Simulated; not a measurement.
# Charge state 0 of Mg_Si in Si3N4 (P6_3/m), part 2 of 3

How does the lattice of Si3N4 (P6_3/m) respond to Mg_Si at charge 0, and which states lie at the filling edge? The model is a cell of 126 host atoms with 1 Si taken out and 1 Mg put in.

Plane-wave PAW DFT, PBEsol; relaxation and single points of a defect supercell.

So far. Step 2 (Geometry, PBEsol): After 100 cycles the residual stands at 1.2, against 0.70 at cycle 51 and a least value of 0.37. The cap of 100 cycles in the input ended the loop.

**3. Relaxation**

Level of this step: plane-wave PAW DFT, PBEsol; relaxation of all atoms of a defect supercell; PAW set soft_1.

Each atom starts 0.05 Å or so off its site in a random direction: a symmetric start keeps its symmetry, and would miss off-centre moves and Jahn–Teller distortions. Forces are taken at one point at (¼, ¼, ¼).

Run again with a Fermi–Dirac width of 0.01 eV in place of fixed occupations.

q0.relax_smeared/input.yaml reads:

```yaml
crystal:
  lattice:
    - [11.43668588, 6.60297367, 0.0]
    - [-11.43668588, 6.60297367, 0.0]
    - [0.0, 0.0, 8.73076733]
  atoms:
    - { symbol: Si, position: [0.01950046, 0.80655545, 0.25] }
    - { symbol: Si, position: [0.3528338, 0.47322211, 0.25] }
    - { symbol: Si, position: [0.68616713, 0.13988878, 0.25] }
    - { symbol: Si, position: [0.21294502, 0.01950046, 0.08333333] }
    - { symbol: Si, position: [0.54627835, 0.68616713, 0.08333333] }
    - { symbol: Si, position: [0.87961168, 0.3528338, 0.08333333] }
    - { symbol: Si, position: [0.13988878, 0.45372165, 0.08333333] }
    - { symbol: Si, position: [0.47322211, 0.12038832, 0.08333333] }
    - { symbol: Si, position: [0.80655545, 0.78705498, 0.08333333] }
    - { symbol: Si, position: [0.19344455, 0.21294502, 0.25] }
    - { symbol: Si, position: [0.52677789, 0.87961168, 0.25] }
    - { symbol: Si, position: [0.86011122, 0.54627835, 0.25] }
    - { symbol: Si, position: [0.12038832, 0.6471662, 0.25] }
    - { symbol: Si, position: [0.45372165, 0.31383287, 0.25] }
    - { symbol: Si, position: [0.78705498, 0.98049954, 0.25] }
    - { symbol: Si, position: [0.31383287, 0.86011122, 0.08333333] }
    - { symbol: Si, position: [0.6471662, 0.52677789, 0.08333333] }
    - { symbol: Si, position: [0.98049954, 0.19344455, 0.08333333] }
    - { symbol: "N", position: [0.0, 0.66666667, 0.25] }
    - { symbol: "N", position: [0.33333333, 0.33333333, 0.25] }
    - { symbol: "N", position: [0.66666667, 0.0, 0.25] }
    - { symbol: "N", position: [0.0, 0.33333333, 0.08333333] }
    - { symbol: "N", position: [0.33333333, 0.0, 0.08333333] }
    - { symbol: "N", position: [0.66666667, 0.66666667, 0.08333333] }
    - { symbol: "N", position: [0.21345843, 0.45653274, 0.25] }
    - { symbol: "N", position: [0.54679176, 0.12319941, 0.25] }
    - { symbol: "N", position: [0.8801251, 0.78986608, 0.25] }
    - { symbol: "N", position: [0.09025902, 0.8801251, 0.08333333] }
    - { symbol: "N", position: [0.42359235, 0.54679176, 0.08333333] }
    - { symbol: "N", position: [0.75692569, 0.21345843, 0.08333333] }
    - { symbol: "N", position: [0.12319941, 0.57640765, 0.08333333] }
    - { symbol: "N", position: [0.45653274, 0.24307431, 0.08333333] }
    - { symbol: "N", position: [0.78986608, 0.90974098, 0.08333333] }
    - { symbol: "N", position: [0.21013392, 0.09025902, 0.25] }
    - { symbol: "N", position: [0.54346726, 0.75692569, 0.25] }
    - { symbol: "N", position: [0.87680059, 0.42359235, 0.25] }
    - { symbol: "N", position: [0.1198749, 0.21013392, 0.08333333] }
    - { symbol: "N", position: [0.45320824, 0.87680059, 0.08333333] }
    - { symbol: "N", position: [0.78654157, 0.54346726, 0.08333333] }
    - { symbol: "N", position: [0.24307431, 0.78654157, 0.25] }
    - { symbol: "N", position: [0.57640765, 0.45320824, 0.25] }
    - { symbol: "N", position: [0.90974098, 0.1198749, 0.25] }
    - { symbol: Si, position: [0.01950046, 0.80655545, 0.58333333] }
    - { symbol: Mg, position: [0.3528338, 0.47322211, 0.58333333] }
    - { symbol: Si, position: [0.68616713, 0.13988878, 0.58333333] }
    - { symbol: Si, position: [0.21294502, 0.01950046, 0.41666667] }
    - { symbol: Si, position: [0.54627835, 0.68616713, 0.41666667] }
    - { symbol: Si, position: [0.87961168, 0.3528338, 0.41666667] }
    - { symbol: Si, position: [0.13988878, 0.45372165, 0.41666667] }
    - { symbol: Si, position: [0.47322211, 0.12038832, 0.41666667] }
    - { symbol: Si, position: [0.80655545, 0.78705498, 0.41666667] }
    - { symbol: Si, position: [0.19344455, 0.21294502, 0.58333333] }
    - { symbol: Si, position: [0.52677789, 0.87961168, 0.58333333] }
    - { symbol: Si, position: [0.86011122, 0.54627835, 0.58333333] }
    - { symbol: Si, position: [0.12038832, 0.6471662, 0.58333333] }
    - { symbol: Si, position: [0.45372165, 0.31383287, 0.58333333] }
    - { symbol: Si, position: [0.78705498, 0.98049954, 0.58333333] }
    - { symbol: Si, position: [0.31383287, 0.86011122, 0.41666667] }
    - { symbol: Si, position: [0.6471662, 0.52677789, 0.41666667] }
    - { symbol: Si, position: [0.98049954, 0.19344455, 0.41666667] }
    - { symbol: "N", position: [0.0, 0.66666667, 0.58333333] }
    - { symbol: "N", position: [0.33333333, 0.33333333, 0.58333333] }
    - { symbol: "N", position: [0.66666667, 0.0, 0.58333333] }
    - { symbol: "N", position: [0.0, 0.33333333, 0.41666667] }
    - { symbol: "N", position: [0.33333333, 0.0, 0.41666667] }
    - { symbol: "N", position: [0.66666667, 0.66666667, 0.41666667] }
    - { symbol: "N", position: [0.21345843, 0.45653274, 0.58333333] }
    - { symbol: "N", position: [0.54679176, 0.12319941, 0.58333333] }
    - { symbol: "N", position: [0.8801251, 0.78986608, 0.58333333] }
    - { symbol: "N", position: [0.09025902, 0.8801251, 0.41666667] }
    - { symbol: "N", position: [0.42359235, 0.54679176, 0.41666667] }
    - { symbol: "N", position: [0.75692569, 0.21345843, 0.41666667] }
    - { symbol: "N", position: [0.12319941, 0.57640765, 0.41666667] }
    - { symbol: "N", position: [0.45653274, 0.24307431, 0.41666667] }
    - { symbol: "N", position: [0.78986608, 0.90974098, 0.41666667] }
    - { symbol: "N", position: [0.21013392, 0.09025902, 0.58333333] }
    - { symbol: "N", position: [0.54346726, 0.75692569, 0.58333333] }
    - { symbol: "N", position: [0.87680059, 0.42359235, 0.58333333] }
    - { symbol: "N", position: [0.1198749, 0.21013392, 0.41666667] }
    - { symbol: "N", position: [0.45320824, 0.87680059, 0.41666667] }
    - { symbol: "N", position: [0.78654157, 0.54346726, 0.41666667] }
    - { symbol: "N", position: [0.24307431, 0.78654157, 0.58333333] }
    - { symbol: "N", position: [0.57640765, 0.45320824, 0.58333333] }
    - { symbol: "N", position: [0.90974098, 0.1198749, 0.58333333] }
    - { symbol: Si, position: [0.01950046, 0.80655545, 0.91666667] }
    - { symbol: Si, position: [0.3528338, 0.47322211, 0.91666667] }
    - { symbol: Si, position: [0.68616713, 0.13988878, 0.91666667] }
    - { symbol: Si, position: [0.21294502, 0.01950046, 0.75] }
    - { symbol: Si, position: [0.54627835, 0.68616713, 0.75] }
    - { symbol: Si, position: [0.87961168, 0.3528338, 0.75] }
    - { symbol: Si, position: [0.13988878, 0.45372165, 0.75] }
    - { symbol: Si, position: [0.47322211, 0.12038832, 0.75] }
    - { symbol: Si, position: [0.80655545, 0.78705498, 0.75] }
    - { symbol: Si, position: [0.19344455, 0.21294502, 0.91666667] }
    - { symbol: Si, position: [0.52677789, 0.87961168, 0.91666667] }
    - { symbol: Si, position: [0.86011122, 0.54627835, 0.91666667] }
    - { symbol: Si, position: [0.12038832, 0.6471662, 0.91666667] }
    - { symbol: Si, position: [0.45372165, 0.31383287, 0.91666667] }
    - { symbol: Si, position: [0.78705498, 0.98049954, 0.91666667] }
    - { symbol: Si, position: [0.31383287, 0.86011122, 0.75] }
    - { symbol: Si, position: [0.6471662, 0.52677789, 0.75] }
    - { symbol: Si, position: [0.98049954, 0.19344455, 0.75] }
    - { symbol: "N", position: [0.0, 0.66666667, 0.91666667] }
    - { symbol: "N", position: [0.33333333, 0.33333333, 0.91666667] }
    - { symbol: "N", position: [0.66666667, 0.0, 0.91666667] }
    - { symbol: "N", position: [0.0, 0.33333333, 0.75] }
    - { symbol: "N", position: [0.33333333, 0.0, 0.75] }
    - { symbol: "N", position: [0.66666667, 0.66666667, 0.75] }
    - { symbol: "N", position: [0.21345843, 0.45653274, 0.91666667] }
    - { symbol: "N", position: [0.54679176, 0.12319941, 0.91666667] }
    - { symbol: "N", position: [0.8801251, 0.78986608, 0.91666667] }
    - { symbol: "N", position: [0.09025902, 0.8801251, 0.75] }
    - { symbol: "N", position: [0.42359235, 0.54679176, 0.75] }
    - { symbol: "N", position: [0.75692569, 0.21345843, 0.75] }
    - { symbol: "N", position: [0.12319941, 0.57640765, 0.75] }
    - { symbol: "N", position: [0.45653274, 0.24307431, 0.75] }
    - { symbol: "N", position: [0.78986608, 0.90974098, 0.75] }
    - { symbol: "N", position: [0.21013392, 0.09025902, 0.91666667] }
    - { symbol: "N", position: [0.54346726, 0.75692569, 0.91666667] }
    - { symbol: "N", position: [0.87680059, 0.42359235, 0.91666667] }
    - { symbol: "N", position: [0.1198749, 0.21013392, 0.75] }
    - { symbol: "N", position: [0.45320824, 0.87680059, 0.75] }
    - { symbol: "N", position: [0.78654157, 0.54346726, 0.75] }
    - { symbol: "N", position: [0.24307431, 0.78654157, 0.91666667] }
    - { symbol: "N", position: [0.57640765, 0.45320824, 0.91666667] }
    - { symbol: "N", position: [0.90974098, 0.1198749, 0.91666667] }
  host:
    repeats: [1, 1, 3]
    atoms:
      - { symbol: Si, position: [0.01950046, 0.80655545, 0.75] }
      - { symbol: Si, position: [0.3528338, 0.47322211, 0.75] }
      # ... 40 more atoms of the perfect host
basis:
  ecutwfc: 420
  xc_grid: 2
hamiltonian:
  xc: pbesol
  pseudopotentials: { kind: paw, paw: { folder: soft_1 }, xc_functional: pbe }
kpoints:
  mp_grid: { grid: [1, 1, 1], shift: [0.25, 0.25, 0.25] }
scf:
  occupations: { method: fermi_dirac, width: 0.01 }
  max_iter: 100
output:
  forces: true
  charged_corrections:
    epsilon: [4.29, 4.29, 4.37]
    static_epsilon: [8.29, 8.29, 8.25]
    defect_position: [0.352834, 0.473222, 0.583333]
relax:
  f_tol: 0.02
  max_steps: 80
  random_displacement: { amplitude: 0.05, seed: 2771 }
checkpoint:
  write: "../q0.relax_smeared.run"
  compress: false
  write_wavefunctions: true
  write_every: 100000
```

Run with:

```
$ dft run input.yaml --threads 4 --pin off --max-ram 15073MiB --backend cpu --events-out ev --progress --plain --runs-dir out
```

Numbers of over 12 decimals in the logs are rounded to 6 here.

Log:

```text
[...]
Crystal: 126 atoms, lattice volume = 1318.628 Å³
Basis set: ecut = 420 eV, 25805 PW (Γ), exchange–correlation on 180×180×120 points (8 copies of the dense FFT grid, shifted against one another)
Bands: 417, of which v1, the nominal top of the filled ones, is band 291 counted from 1 (290 counted from 0)
Symmetry: 1 space group operations
k-points: 1
[...]
SCF iter   1: F=—  HF=-62342.581920 eV  |F-HF|=—  |Δ(HF+E_count)|=         —  Δρ=1.48e-1  dr2=3.24e2  ethr=3.10e-3  ⟨swp⟩=6.0  Hψ=1888  notcnv=0  defer=61
[...]
SCF iter  22: F=-62242.327183 eV  HF=-62242.327190 eV  |F-HF|=7.42e-6  |Δ(HF+E_count)|=   7.59e-7  Δρ=2.01e-5  dr2=8.63e-6  ethr=1.72e-9  ⟨swp⟩=3.0  Hψ=999  notcnv=0
SCF 1 converged in 22 iterations: F = -62242.327183 eV  dr2 = 8.63e-6
[...]
relax step   1: F+E_penalty+E_count = -62242.32718302 eV  Δ(F+E_penalty+E_count) = +0.000e0 eV  max|allowed force component| = 8.092e0 eV/Å  Δτ_max = 0.0000 Å  (22 SCF iters, dr2 threshold 1.00e-5 eV, accepted)
[... the SCF cycles and remarks between the steps are left out from here to the last step ...]
relax step   2: F+E_penalty+E_count = -62246.96343170 eV  Δ(F+E_penalty+E_count) = -4.636e0 eV  max|allowed force component| = 4.411e0 eV/Å  Δτ_max = 0.1073 Å  (12 SCF iters, dr2 threshold 1.00e-4 eV, accepted)
relax step   3: F+E_penalty+E_count = -62249.63067832 eV  Δ(F+E_penalty+E_count) = -2.667e0 eV  max|allowed force component| = 1.132e0 eV/Å  Δτ_max = 0.2000 Å  (15 SCF iters, dr2 threshold 1.00e-4 eV, accepted)
relax step   4: F+E_penalty+E_count = -62249.64209662 eV  Δ(F+E_penalty+E_count) = -1.142e-2 eV  max|allowed force component| = 5.121e-1 eV/Å  Δτ_max = 0.1734 Å  (13 SCF iters, dr2 threshold 8.43e-5 eV, accepted)
relax step   5: F+E_penalty+E_count = -62249.73502563 eV  Δ(F+E_penalty+E_count) = -9.293e-2 eV  max|allowed force component| = 9.957e-2 eV/Å  Δτ_max = 0.0853 Å  (10 SCF iters, dr2 threshold 1.73e-5 eV, accepted)
relax step   6: F+E_penalty+E_count = -62249.73831445 eV  Δ(F+E_penalty+E_count) = -3.289e-3 eV  max|allowed force component| = 4.515e-2 eV/Å  Δτ_max = 0.0249 Å  (12 SCF iters, dr2 threshold 6.20e-7 eV, accepted)
SCF iter   1: F=—  HF=-62249.740155 eV  |F-HF|=—  |Δ(HF+E_count)|=         —  Δρ=6.83e-4  dr2=1.17e-2  ethr=1.51e-5  ⟨swp⟩=4.0  Hψ=683  notcnv=0  defer=120
[...]
SCF iter  11: F=-62249.738992 eV  HF=-62249.738992 eV  |F-HF|=7.40e-8  |Δ(HF+E_count)|=   1.83e-8  Δρ=1.93e-6  dr2=8.39e-8  ethr=1.72e-11  ⟨swp⟩=3.0  Hψ=1178  notcnv=0
SCF 7 converged in 11 iterations: F = -62249.738992 eV  dr2 = 8.39e-8
relax step   7: F+E_penalty+E_count = -62249.73899223 eV  Δ(F+E_penalty+E_count) = -6.778e-4 eV  max|allowed force component| = 1.296e-2 eV/Å  Δτ_max = 0.0037 Å  (11 SCF iters, accepted)
NSCF: frozen V_eff on 1 k-points
the band table was solved once a step of the walk had ended and its energy, with any forces and stress, was formed, with the checks that follow a solve (1962 applications of the Hamiltonian). They found nothing against the state; [...]
SCF converged after 11 iterations
Free energy (F): -62249.738992 eV
[...]
Internal energy: -62249.723989 eV  (E = F + TS)
E sigma→0 (E₀):  -62249.731491 eV
Entropy (-TS):   -0.015003 eV (-0.119 meV/atom)
Fermi energy:    7.911817 eV
[...]
--- Forces (eV/Å), atoms counted from 1 ---
  atom   1  Si    -0.00833279     0.00036486    -0.00033502
  atom   2  Si     0.00398552    -0.00009947    -0.00166429
  [... 41 atoms left out ...]
  atom  44  Mg    -0.00288157    -0.00056304     0.00072513
  [... 2 atoms left out ...]
  atom  47  Si     0.00115561     0.00499824    -0.00188695
  [... 4 atoms left out ...]
  atom  52  Si    -0.00063976     0.00401195    -0.00026057
  [... 3 atoms left out ...]
  atom  56  Si    -0.00377495     0.00171292     0.00067642
  [... 5 atoms left out ...]
  atom  62  N      0.00308657    -0.00366578     0.00070453
  [... 4 atoms left out ...]
  atom  67  N     -0.00025752     0.00099499    -0.00137187
  [... 3 atoms left out ...]
  atom  71  N     -0.00109167     0.00118880    -0.00109608
  [... 14 atoms left out ...]
  atom  86  Si     0.00442054    -0.00167328     0.00060080
  [... 26 atoms left out ...]
  atom 113  N      0.00014181     0.00052731    -0.00035129
  [... 13 atoms left out ...]
  max |Σ_I F_I| component: 6.73e-5 eV/Å
--- Band table (eV) ---
[...]
--- Relaxed structure (7 steps of the walk, 7 accepted, 0 SCFs on fresh bases) ---
  F+E_penalty+E_count = -62249.73899223 eV   max|allowed force component| = 1.296e-2 eV/Å
  atoms:
    - { symbol: Si, position: [0.019360, 0.806246, 0.249376] }
    - { symbol: Si, position: [0.354003, 0.477301, 0.249577] }
    [... 41 atoms left out ...]
    - { symbol: Mg, position: [0.357893, 0.474518, 0.583511] }
    [... 2 atoms left out ...]
    - { symbol: Si, position: [0.549757, 0.689312, 0.413213] }
    [... 4 atoms left out ...]
    - { symbol: Si, position: [0.191017, 0.206681, 0.583863] }
    [... 3 atoms left out ...]
    - { symbol: Si, position: [0.454989, 0.311129, 0.583963] }
    [... 5 atoms left out ...]
    - { symbol: N, position: [0.330341, 0.315317, 0.583904] }
    [... 4 atoms left out ...]
    - { symbol: N, position: [0.200358, 0.453641, 0.583691] }
    [... 3 atoms left out ...]
    - { symbol: N, position: [0.434877, 0.554467, 0.397510] }
    [... 14 atoms left out ...]
    - { symbol: Si, position: [0.353858, 0.477182, 0.917472] }
    [... 26 atoms left out ...]
    - { symbol: N, position: [0.434981, 0.554223, 0.769613] }
    [... 13 atoms left out ...]
```

Elapsed: 5.9 min, on 4 threads of Arm Neoverse V1, shared host; peak memory 3.1 GiB.

Step by step:

```csv
step,energy less that of the first step (eV),largest force component (eV/Å)
1,0.0000,8.0920
2,-4.6362,4.4111
3,-7.3035,1.1316
4,-7.3149,0.5121
5,-7.4078,0.0996
6,-7.4111,0.0452
7,-7.4118,0.0130
```

The atoms that moved most (Å, from the sites as typed, ahead of the random displacement, the mean shift of all atoms taken out):

```csv
atom,dx,dy,dz,length
N62,0.174,-0.143,0.001,0.225
N71,0.043,0.121,-0.171,0.214
N113,0.047,0.120,0.167,0.211
N67,-0.115,-0.110,-0.001,0.159
N76,0.011,-0.134,0.001,0.135
N35,0.002,0.092,-0.023,0.094
N119,0.003,0.092,0.018,0.094
Si52,0.046,-0.061,0.001,0.076
```

The largest force component ends at 0.0130 eV/Å, within the tolerance of 0.02 eV/Å. The energy fell by 7.41 eV, counted from the randomly displaced start.

Neighbours of Mg44 at the end:

```csv
atom,distance (Å)
N71,1.927
N113,1.927
N62,1.946
N67,1.957
Si2,2.917
Si86,2.917
Si56,3.011
N83,3.015
```

[end of part 2 of 3]

[Logs are printed without paths, hosts, clocks, repeated set-up lines and the standing remarks that a program may print on its own settings, such as how far it seeks lower states.]

[Hosts, paths, dates, database ids (printed as entryN), source tags and the programs' standing remarks are cut or masked in the printed files.]

[A defect's name tells the site on which it was built; relaxed atoms can leave that site.]

[For some hosts the program warned that the k-mesh of the response run may be too coarse for force constants and the static dielectric constant; such warnings are not shown here.]
